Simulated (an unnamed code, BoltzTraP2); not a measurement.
# Band extrema and thermoelectric coefficients of CrAgO2, part 2 of 4

How do electrons and holes move in CrAgO2? Find the band edges, their curvature and the transport coefficients against doping.

unnamed code; DFT PBEsol+U, scalar-relativistic, plane waves, PAW.

So far, gap on the ground-state mesh (eV): step 2 (a first look on a coarse mesh) 1.61.

## 3. Relaxation

Gaps and masses hang on the geometry, which is therefore relaxed at this level first.

File input.yaml:

```yaml
crystal:
  lattice:
    - [1.4925, 0.861695, 6.17]
    - [-1.4925, 0.861695, 6.17]
    - [0.0, -1.723391, 6.17]
  atoms:
    - { symbol: Cr, position: [0.5, 0.5, 0.5], spin: 2.75 }
    - { symbol: Ag, position: [1.0, 0.0, 0.0] }
    - { symbol: O, position: [0.1119, 0.1119, 0.1119] }
    - { symbol: O, position: [0.8881, 0.8881, 0.8881] }
kpoints:
  mp_grid: { grid: [12, 12, 12] }
hamiltonian:
  xc: pbesol
  hubbard: { sites: [{ species: Cr, l: d, u_eff: 3.7 }] }
scf:
  occupations: { method: gaussian, width: 0.02 }
output:
  forces: true
  stress: true
  eigenvalues: true
  populations: true
  write_density: true
  write_potential: true
  elf: true
  volumetric_format: npy
magnetization:
  spin_polarized: true
relax:
  adjacent_minimum: "off"
  f_tol: 0.005
  max_steps: 80
  cell: { stress_tol: 0.05 }
```

The run is started by

```bash
$ dft run input.yaml --threads 2 --pin off --max-ram 5120MiB --backend cpu --events-out ev --progress --plain --runs-dir out
```

Numbers of over 12 decimals in the logs are rounded to 6 here.

What it wrote:

```text
[...]
Crystal: 4 atoms, lattice volume = 47.611 Å³
Basis set: ecut = 420 eV, 915 PW (Γ), FFT grids on a1−a2, a2, −a2+a3, exchange–correlation on 40×90×40 points (8 copies of the dense FFT grid, shifted against one another)
Bands: 29, of which v1, the nominal top of the filled ones, is band 23 counted from 1 (22 counted from 0)
Symmetry: 12 space group operations
[...]
k-points: 189 of 1728
[...]
Starting moments: Σ|m| = 2.75 μB on 1 of 4 sites
[...]
SCF iter   1: F=—  HF=-11990.345134 eV  |F-HF|=—  |Δ(HF+E_count)|=         —  Δρ=5.68e-2 (↑4.27e-2 ↓5.68e-2)  dr2=3.40e0  dr2_m=5.30e-1  M=2.969 μB ∫|m|=3.318 μB  β_m=1.00  ethr=3.10e-3  ⟨swp⟩=5.0  Hψ=38169  notcnv=0
[...]
SCF iter   5: F=—  HF=-11991.143033 eV  |F-HF|=—  |Δ(HF+E_count)|=   9.93e-2  Δρ=2.72e-3 (↑2.72e-3 ↓1.62e-3)  dr2=5.15e-3  dr2_m=6.38e-4  M=3.000 μB ∫|m|=3.341 μB  β_m=0.30  ethr=5.53e-5  ⟨swp⟩=2.0  Hψ=16383  notcnv=0  defer=466
[...]
spin-set hold released at iteration 5 (site moments contracting): the magnetisation degrees of freedom join the quasi-Newton model from the next iteration; the mixer history was flushed
SCF iter   6: F=—  HF=-11991.199429 eV  |F-HF|=—  |Δ(HF+E_count)|=   5.64e-2  Δρ=1.99e-3 (↑1.99e-3 ↓1.45e-3)  dr2=1.11e-3  dr2_m=7.61e-4  M=3.000 μB ∫|m|=3.325 μB  β_m=0.65  ethr=1.14e-5  ⟨swp⟩=2.0  Hψ=17538  notcnv=0  defer=466
[...]
SCF iter  19: F=-11991.265215 eV  HF=-11991.265215 eV  |F-HF|=1.79e-8  |Δ(HF+E_count)|=   1.30e-7  Δρ=6.41e-6 (↑2.45e-6 ↓6.41e-6)  dr2=2.35e-8  dr2_m=3.39e-9  M=3.000 μB ∫|m|=3.233 μB  ethr=2.22e-10  ⟨swp⟩=9.4  Hψ=65961  notcnv=0
SCF 1 converged in 19 iterations: F = -11991.265215 eV  dr2 = 2.35e-8
[...]
relax step   1: F+E_penalty+E_count = -11991.26521464 eV  Δ(F+E_penalty+E_count) = +0.000e0 eV  max|allowed force component| = 3.031e-1 eV/Å  Δτ_max = 0.0000 Å  P = -0.649 GPa  Ω = 47.611 Å³  (19 SCF iters, dr2 threshold 1.00e-7 eV, accepted)
Crystal: 4 atoms, lattice volume = 47.831 Å³
[...]
Starting moments: Σ|m| = 2.75 μB on 1 of 4 sites; this step starts from the density that it was given
[...]
iter 1 solved again at ethr=3.11e-6 eV; its pass at ethr=3.10e-3 eV (dr2=1.40e-3 eV) is discarded
[...]
SCF iter   7: F=-11991.272241 eV  HF=-11991.272241 eV  |F-HF|=1.20e-7  |Δ(HF+E_count)|=   1.54e-6  Δρ=1.44e-5 (↑1.44e-5 ↓1.29e-5)  dr2=2.11e-7  dr2_m=2.44e-8  M=3.000 μB ∫|m|=3.237 μB  ethr=8.89e-10  ⟨swp⟩=8.3  Hψ=68115  notcnv=0
SCF 2 converged in 7 iterations: F = -11991.272241 eV  dr2 = 2.11e-7
relax step   2: F+E_penalty+E_count = -11991.27224086 eV  Δ(F+E_penalty+E_count) = -7.026e-3 eV  max|allowed force component| = 5.398e-2 eV/Å  Δτ_max = 0.0163 Å  P = -0.559 GPa  Ω = 47.831 Å³  energy of the carried Pulay correction = -8.287e-4 eV  (7 SCF iters, dr2 threshold 4.00e-7 eV, accepted)
Crystal: 4 atoms, lattice volume = 47.704 Å³
[...]
SCF iter   6: F=-11991.273051 eV  HF=-11991.273051 eV  |F-HF|=1.32e-8  |Δ(HF+E_count)|=   1.38e-7  Δρ=9.23e-6 (↑9.23e-6 ↓6.45e-6)  dr2=8.57e-9  dr2_m=2.49e-8  M=3.000 μB ∫|m|=3.233 μB  ethr=7.34e-11  ⟨swp⟩=4.8  Hψ=58335  notcnv=0
SCF 3 converged in 6 iterations: F = -11991.273051 eV  dr2 = 8.57e-9
relax step   3: F+E_penalty+E_count = -11991.27305125 eV  Δ(F+E_penalty+E_count) = -8.104e-4 eV  max|allowed force component| = 9.054e-3 eV/Å  Δτ_max = 0.0014 Å  P = -0.048 GPa  Ω = 47.704 Å³  energy of the carried Pulay correction = -3.495e-4 eV  (6 SCF iters, dr2 threshold 4.00e-7 eV, accepted)
[...]
relax step   4: F+E_penalty+E_count = -11991.27311429 eV  Δ(F+E_penalty+E_count) = -6.304e-5 eV  max|allowed force component| = 2.036e-3 eV/Å  Δτ_max = 0.0002 Å  P = +0.008 GPa  Ω = 47.688 Å³  energy of the carried Pulay correction = -2.925e-4 eV  (5 SCF iters, dr2 threshold 1.44e-8 eV, accepted)
[...]
relax step   5: F+E_penalty+E_count = -11991.27361026 eV  Δ(F+E_penalty+E_count) = -4.960e-4 eV  max|allowed force component| = 2.009e-3 eV/Å  Δτ_max = 0.0000 Å  P = +0.027 GPa  Ω = 47.688 Å³  stress off target by 6.15e-2 GPa  SCF on the basis re-selected at this cell (its energy is not comparable with the rows above)  (6 SCF iters)
[...]
relax step   6: F+E_penalty+E_count = -11991.27356364 eV  Δ(F+E_penalty+E_count) = +4.662e-5 eV  max|allowed force component| = 2.522e-4 eV/Å  Δτ_max = 0.0003 Å  P = +0.002 GPa  Ω = 47.702 Å³  energy of the carried Pulay correction = -5.374e-5 eV  (5 SCF iters, dr2 threshold 9.46e-9 eV, accepted)
[...]
SCF iter   7: F=-11991.273611 eV  HF=-11991.273611 eV  |F-HF|=7.28e-12  |Δ(HF+E_count)|=  1.15e-10  Δρ=7.27e-8 (↑6.29e-8 ↓7.27e-8)  dr2=3.80e-12  dr2_m=5.74e-13  M=3.000 μB ∫|m|=3.232 μB  ethr=1.00e-12  ⟨swp⟩=4.9  Hψ=41198  notcnv=0
SCF 7 converged in 7 iterations: F = -11991.273611 eV  dr2 = 3.80e-12
relax step   7: F+E_penalty+E_count = -11991.27361075 eV  Δ(F+E_penalty+E_count) = -4.711e-5 eV  max|allowed force component| = 3.080e-4 eV/Å  Δτ_max = 0.0000 Å  P = +0.003 GPa  Ω = 47.702 Å³  stress off target by 6.06e-3 GPa  SCF on the basis re-selected at this cell (its energy is not comparable with the rows above)  (7 SCF iters)
[...]
SCF converged after 7 iterations
Magnetization: 3.0000 μB (24.0000 up, 21.0000 down)
Absolute magnetization: 3.2351 μB (∫|ρ↑−ρ↓|, with the PAW one-centre terms)
[...]
Per-site moments (μB) at R_I (Å): [(2.489817, 0.822483), (0.00167384, 0.854529), (-0.045317, 0.822483), (-0.045317, 0.822483)]
Free energy (F): -11991.273611 eV
[...]
Internal energy: -11991.273611 eV  (E = F + TS)
E sigma→0 (E₀):  -11991.273611 eV
Fermi energy:    12.882772 eV
[...]
--- Forces (eV/Å), atoms counted from 1 ---
  atom   1  Cr    -0.00000000     0.00000000     0.00000000
  atom   2  Ag     0.00000000     0.00000000     0.00000000
  atom   3  O      0.00000000    -0.00000000     0.00030801
  atom   4  O      0.00000000     0.00000000    -0.00030801
  max |Σ_I F_I| component: 1.39e-17 eV/Å
--- Stress (GPa, compression-positive) ---
        0.006060       0.000000       0.000000
        0.000000       0.006060       0.000000
        0.000000       0.000000      -0.004587
  P = ⅓ Tr σ = 0.0025 GPa (0.025 kbar)
--- Band table (eV; the first three rows and the last of 378) ---
  k-point 0 ↑: bands = [... 19 lower, 10.0975, 10.0975, 10.3233, 10.3233, 10.5889, 14.1604, 15.8644, 15.8644, ... 2 higher]
  k-point 1 ↑: bands = [... 19 lower, 9.6914, 9.7346, 10.4889, 10.6455, 10.6929, 14.2802, 15.6438, 15.8259, ... 2 higher]
  k-point 2 ↑: bands = [... 19 lower, 9.3667, 9.7266, 10.5884, 10.7954, 11.0239, 14.4721, 15.2863, 15.7385, ... 2 higher]
  k-point 188 ↓: bands = [... 19 lower, 10.9524, 10.9524, 15.2777, 15.9453, 15.9453, 16.4984, 17.5605, 17.5605, ... 2 higher]
Occupation matrices written to <dir>
--- Relaxed structure (5 steps of the walk, 5 accepted, 2 SCFs on fresh bases) ---
  F+E_penalty+E_count = -11991.27361075 eV   max|allowed force component| = 3.080e-4 eV/Å   (the final SCF, on the basis selected at the relaxed cell)
  cell:  # Å, volume = 47.7019 Å³
    - [1.500369, 0.866238, 6.117150]
    - [-1.500369, 0.866238, 6.117150]
    - [0, -1.732477, 6.117150]
  atoms:
    - { symbol: Cr, position: [0.5, 0.5, 0.5] }
    - { symbol: Ag, position: [1.0, 0.0, -5.551115123125783e-17] }
    - { symbol: O, position: [0.112884, 0.112884, 0.112884] }
    - { symbol: O, position: [0.887116, 0.887116, 0.887116] }
--- Löwdin populations: 4 sites ---
  site symbol       q [e]    m [muB]
     0     Cr     12.7337     2.9960
     1     Ag     18.4679     0.0404
     2      O      6.8006    -0.0416
     3      O      6.8006    -0.0416
  spilling = 0.004380 (of n_electrons = 45.000000)
```

Elapsed: 52 s, on 2 threads of AMD EPYC 9R45, shared host; peak memory 0.97 GiB.

Step by step:

| step | energy less that of the first step (eV) | largest force component (eV/Å) | pressure (GPa) | volume (Å³) |
| --- | --- | --- | --- | --- |
| 1 | 0.0000 | 0.3031 | -0.65 | 47.61 |
| 2 | -0.0070 | 0.0540 | -0.56 | 47.83 |
| 3 | -0.0078 | 0.0091 | -0.05 | 47.70 |
| 4 | -0.0079 | 0.0020 | 0.01 | 47.69 |
| 5* | -0.0084 | 0.0020 | 0.03 | 47.69 |
| 6 | -0.0083 | 0.0003 | 0.00 | 47.70 |
| 7* | -0.0084 | 0.0003 | 0.00 | 47.70 |

Relaxation steps marked * repeat the geometry before them on a plane-wave basis chosen anew for their cell, so energy and pressure can jump there.

The run keeps the 12 symmetry operations that it works with, so distortions that break them were not tested.

```csv
"conventional cell, symmetrised",before,after,change
a (Å),2.985,3.001,+0.5 %
b (Å),2.985,3.001,+0.5 %
c (Å),18.510,18.351,-0.9 %
volume (Å³/atom),11.90,11.93,+0.2 %
```

The atoms that moved most (Å, as changes of fractional coordinates times the final cell):

| atom | dx | dy | dz | length |
| --- | --- | --- | --- | --- |
| O3 | 0.000 | 0.000 | 0.018 | 0.018 |
| O4 | 0.000 | 0.000 | -0.018 | 0.018 |

Numbers from this step:

| Item | Value |
| --- | --- |
| free energy | -11991.2736 eV |
| absolute magnetization | 3.235 μB |
| site moments | 2.490, 0.001674, -0.04532, -0.04532 μB |
| pressure | 0.002511 GPa |
| energy per atom | -2997.8184 eV |
| volume per atom | 11.93 Å³ |
| gap by spin | 1.621, 1.942 eV |
| VBM k | 0.1667, -0.5, -0.25 |
| CBM k | 0.08333, 0.4167, 0.4167 |
| gap on the ground-state mesh | 1.621 eV |
| direct gap on the ground-state mesh | 2.400 eV |

Spin density in the ac plane of the conventional cell at fractional y = 0.000, with atoms of Cr and Ag and O within 0.2 Å of it.

Ten even steps from '_' (-0.1 e/Å³) to '@' (3.0 e/Å³), each cell a mean:
```
____________________________
____________________________
____________________________
____________________________
____________________________
____________________________
____________________________
____________________________
____________________________
____________________________
..__________________________
@@##--..______________::==%%
##++::..______________..--++
____________________________
____________________________
____________________________
____________________________
____________________________
____________________________
____________________________
____________________________
____________________________
____________________________
____________________________
```
Columns run along a (3.0 Å), rows up along c (18.4 Å), edges of the conventional cell, whose origin can differ from the input's. Atoms in or near the plane, at fractional coordinates: Cr at (0.00, 0.50), Ag at (0.00, 0.00), O at (0.00, 0.11), O at (0.00, 0.89).

ELF of down spins in the ac plane of the conventional cell at fractional y = 0.000, with atoms of Cr and Ag and O within 0.2 Å of it. It is the smooth field of the valence electrons, not physical close to the nuclei.

Ten even steps from '0' (0.02) to '9' (0.85), each cell a mean:
```
66543211123456
55432100012445
57997310147987
77652100013577
10012233321100
00024567653100
00001112111000
11112333322111
01112223222111
00011222221000
10014677763100
99841233311589
87631345432368
00014567653100
00001111111000
11112333322111
00112223222110
00001222221000
00024677654100
21111122111112
78864100024787
67886310147887
44321100012334
87653211123567
```
Columns run along a (3.0 Å), rows up along c (18.4 Å), edges of the conventional cell, whose origin can differ from the input's. Atoms in or near the plane, at fractional coordinates: Cr at (0.00, 0.50), Ag at (0.00, 0.00), O at (0.00, 0.11), O at (0.00, 0.89).

Valence density in the ac plane of the conventional cell at fractional y = 0.000, with atoms of Cr and Ag and O within 0.2 Å of it. It is the smooth field of the valence electrons, not physical close to the nuclei.

Ten steps, logarithmic in the rise over the least value, from '_' (0 e/Å³) to '@' (14 e/Å³), each cell a mean:
```
@@%%##++--::......::==**%%%%
====--::..________....::--==
%%##**==--........::--++##%%
++++==--::::::--::::::--==++
____....::::------::::....__
______....::::--::::..______
________............________
____....::--====----::....__
____....::--------::::....__
________............________
--::::..::::::--::::::..::--
@@@@##++--::::::::::--**%%@@
@@%%##==::::::::::::--++##%%
..........::::::::::........
________............________
____....::--====----::....__
____....::--------::::..____
__________..........________
______....::------::....____
........::::------::::......
****++==::::::::::::--==++**
####**==::....__....--++**##
====--::..________....----==
@@@@%%**==::......::==##%%@@
```
Columns run along a (3.0 Å), rows up along c (18.4 Å), edges of the conventional cell, whose origin can differ from the input's. Atoms in or near the plane, at fractional coordinates: Cr at (0.00, 0.50), Ag at (0.00, 0.00), O at (0.00, 0.11), O at (0.00, 0.89).

## 4. Tighter thresholds

The runs that follow take small differences, which need a base closer to rest than an ordinary relaxation gives.

input.yaml, the sections that differ from step 3:

```yaml
crystal:
  lattice:
    - [1.5003693385, 0.8662384762, 6.1171500687]
    - [-1.5003693385, 0.8662384762, 6.1171500687]
    - [0.0, -1.7324774482, 6.1171499985]
  atoms:
    - { symbol: Cr, position: [0.5, 0.5, 0.5], spin: 2.74 }
    - { symbol: Ag, position: [1.0, 0.0, 0.0] }
    - { symbol: O, position: [0.11288397, 0.11288397, 0.11288397] }
    - { symbol: O, position: [0.88711603, 0.88711603, 0.88711603] }
output:
  forces: true
  stress: true
  eigenvalues: true
  populations: true
relax:
  adjacent_minimum: "off"
  f_tol: 0.001
  max_steps: 60
  cell: { stress_tol: 0.01 }
# kpoints, hamiltonian, scf, magnetization: as in step 3
```

What it wrote:

```text
[...]
Crystal: 4 atoms, lattice volume = 47.702 Å³
Basis set: ecut = 420 eV, 915 PW (Γ), FFT grids on a1−a3, a2−a3, a3, exchange–correlation on 48×48×90 points (8 copies of the dense FFT grid, shifted against one another)
Bands: 29, of which v1, the nominal top of the filled ones, is band 23 counted from 1 (22 counted from 0)
[...]
- { symbol: Ag, position: [1.0, 0.0, 0.0] }
    - { symbol: O, position: [0.112884, 0.112884, 0.11288397] }
    - { symbol: O, position: [0.887116, 0.887116, 0.887116] }
--- Löwdin populations: 4 sites ---
  site symbol       q [e]    m [muB]
     0     Cr     12.7337     2.9960
     1     Ag     18.4679     0.0404
     2      O      6.8006    -0.0416
     3      O      6.8006    -0.0416
  spilling = 0.004380 (of n_electrons = 45.000000)
[key lines of the parts left out:]
SCF converged after 8 iterations
Magnetization: 3.0000 μB (24.0000 up, 21.0000 down)
Free energy (F): -11991.273611 eV
Fermi energy:    12.882773 eV
P = ⅓ Tr σ = 0.0025 GPa (0.025 kbar)
```

It took 24 s on 2 threads; peak memory 0.95 GiB.

Little changed from the start: no atom moved by 0.005 Å and no cell edge by 0.1 %.

This step gave:

* pressure: 0.002519 GPa

## 5. Bands over the whole zone

Transport needs the bands over the whole zone. They are solved at fixed density on 18×18×18 points, with empty bands.

input.yaml, the sections that differ from step 4:

```yaml
kpoints:
  mp_grid: { grid: [12, 12, 12] }
  band_path:
    path:
      - [[0.0, 0.0, 0.0], [0.5, 0.5, 0.5], [0.81996474, 0.18003526, 0.5]]
      - [[0.5, -0.18003526, 0.18003526], [0.5, 0.0, 0.0], [0.0, 0.0, 0.0], [0.34001763, -0.34001763, 0.0]]
      - [[0.65998237, 0.0, 0.34001763], [0.5, 0.0, 0.5], [0.0, 0.0, 0.0]]
    npoints: 8
scf:
  occupations: { method: gaussian, width: 0.01 }
  n_extra_bands: 10
output:
  eigenvalues: true
  populations: true
  boltztrap: { nscf_kmesh: [18, 18, 18] }
checkpoint:
  read: start.run
  write: ck
  compress: false
  write_wavefunctions: false
  write_every: 100000
# crystal, hamiltonian, magnetization: as in step 4
# relax: removed
```

What it wrote:

```text
Warning: checkpoint.read: basis.xc_grid differs: saved 2, current 1 (points along each axis for each point of the dense box; where the key is left out runs that use forces, runs that use the stress, dielectric runs by a finite field, finite-displacement phonons, runs of phonons.displacement_patterns under a GGA or a meta-GGA, phonons by method: dfpt, dielectric runs by the response, runs on support functions, runs on [...]
[...]
Crystal: 4 atoms, lattice volume = 47.702 Å³
Basis set: ecut = 420 eV, 915 PW (Γ), FFT grids on a1−a3, a2−a3, a3
Bands: 33, of which v1, the nominal top of the filled ones, is band 23 counted from 1 (22 counted from 0)
Symmetry: 12 space group operations
[...]
k-points: 189 of 1728
[...]
SCF iter   2: F=-11991.273678 eV  HF=-11991.273678 eV  |F-HF|=5.46e-10  |Δ(HF+E_count)|=   3.08e-9  Δρ=1.34e-6 (↑1.34e-6 ↓1.26e-6)  dr2=6.88e-10  dr2_m=1.69e-12  M=3.000 μB ∫|m|=3.232 μB  ethr=7.52e-12  ⟨swp⟩=3.9  Hψ=29805  notcnv=0
SCF 1 converged in 2 iterations: F = -11991.273678 eV  dr2 = 6.88e-10
[...]
NSCF: frozen V_eff on 59 k-points
[...]
SCF converged after 2 iterations
Magnetization: 3.0000 μB (24.0000 up, 21.0000 down)
Absolute magnetization: 3.2351 μB (∫|ρ↑−ρ↓|, with the PAW one-centre terms)
[...]
Per-site moments (μB) at R_I (Å): [(2.489817, 0.822483), (0.00167431, 0.854529), (-0.045318, 0.822483), (-0.045318, 0.822483)]
Free energy (F): -11991.273678 eV
[...]
Internal energy: -11991.273678 eV  (E = F + TS)
E sigma→0 (E₀):  -11991.273678 eV
Fermi energy:    12.882686 eV
[...]
--- Band table (eV; the first three rows and the last of 378) ---
  k-point 0 ↑: bands = [... 19 lower, 10.0975, 10.0975, 10.3233, 10.3233, 10.5890, 14.1603, 15.8644, 15.8644, ... 6 higher]
  k-point 1 ↑: bands = [... 19 lower, 9.6914, 9.7346, 10.4889, 10.6456, 10.6930, 14.2802, 15.6438, 15.8259, ... 6 higher]
  k-point 2 ↑: bands = [... 19 lower, 9.3666, 9.7266, 10.5884, 10.7955, 11.0239, 14.4720, 15.2864, 15.7386, ... 6 higher]
  k-point 188 ↓: bands = [... 19 lower, 10.9525, 10.9525, 15.2776, 15.9453, 15.9453, 16.4985, 17.5605, 17.5605, ... 6 higher]
Occupation matrices written to <dir>
--- Löwdin populations: 4 sites ---
  site symbol       q [e]    m [muB]
     0     Cr     12.7337     2.9961
     1     Ag     18.4679     0.0404
     2      O      6.8006    -0.0416
     3      O      6.8006    -0.0416
  spilling = 0.004380 (of n_electrons = 45.000000)
```

Elapsed: 19 s, on 2 threads; peak memory 1.3 GiB; 37 s of CPU time.

This step gave:

* free energy: -11991.2737 eV

Electronic bands along the path, in eV, zero at the Fermi level of the run; # counts the bands kept:

| point | up #8 | up #9 | up #10 | up #11 | down #8 | down #9 | down #10 | down #11 |
| --- | --- | --- | --- | --- | --- | --- | --- | --- |
| Γ | -2.56 | -2.56 | -2.29 | 1.28 | -2.62 | -2.62 | 0.82 | 3.07 |
| halfway | -2.14 | -2.14 | -1.71 | 1.68 | -2.19 | -2.19 | 1.54 | 3.06 |
| T | -1.89 | -1.89 | -1.45 | 2.39 | -1.93 | -1.93 | 2.40 | 3.06 |
| halfway | -2.43 | -1.61 | -1.61 | 1.26 | -2.61 | -2.52 | 1.51 | 3.39 |
| H2 | -2.29 | -1.76 | -0.85 | 2.31 | -2.85 | -1.34 | 3.34 | 3.67 |
| jump to H0 | -2.29 | -1.76 | -0.85 | 2.31 | -2.85 | -1.34 | 3.34 | 3.67 |
| halfway | -2.38 | -1.60 | -1.08 | 2.27 | -2.97 | -1.23 | 2.60 | 3.64 |
| L | -2.52 | -1.92 | -1.14 | 2.03 | -2.68 | -1.12 | 1.78 | 3.17 |
| halfway | -2.19 | -1.95 | -1.74 | 1.66 | -2.81 | -2.77 | 1.50 | 2.94 |
| Γ | -2.56 | -2.56 | -2.29 | 1.28 | -2.62 | -2.62 | 0.82 | 3.07 |
| halfway | -2.26 | -1.93 | -1.48 | 1.48 | -2.91 | -2.70 | 1.63 | 3.30 |
| S0 | -2.32 | -1.71 | -0.88 | 2.32 | -2.84 | -1.34 | 3.33 | 3.68 |
| jump to S2 | -2.32 | -1.71 | -0.88 | 2.32 | -2.84 | -1.34 | 3.33 | 3.68 |
| halfway | -2.19 | -2.08 | -0.82 | 2.34 | -2.94 | -1.36 | 3.08 | 3.15 |
| F | -2.49 | -2.02 | -0.89 | 2.22 | -2.94 | -1.37 | 2.27 | 2.85 |
| halfway | -2.30 | -1.92 | -1.59 | 1.08 | -2.93 | -2.87 | 1.39 | 2.97 |
| Γ | -2.56 | -2.56 | -2.29 | 1.28 | -2.62 | -2.62 | 0.82 | 3.07 |

No band crosses the Fermi level on this path.

[end of part 2 of 4]

[Launcher and loader lines and one remark on files are left out of these logs.]

[Logs are printed without paths, hosts, clocks, repeated set-up lines and the standing remarks that a program may print on its own settings, such as how far it seeks lower states.]

[Hosts, paths, dates, database ids (printed as entryN), source tags and the programs' standing remarks are cut or masked in the printed files.]
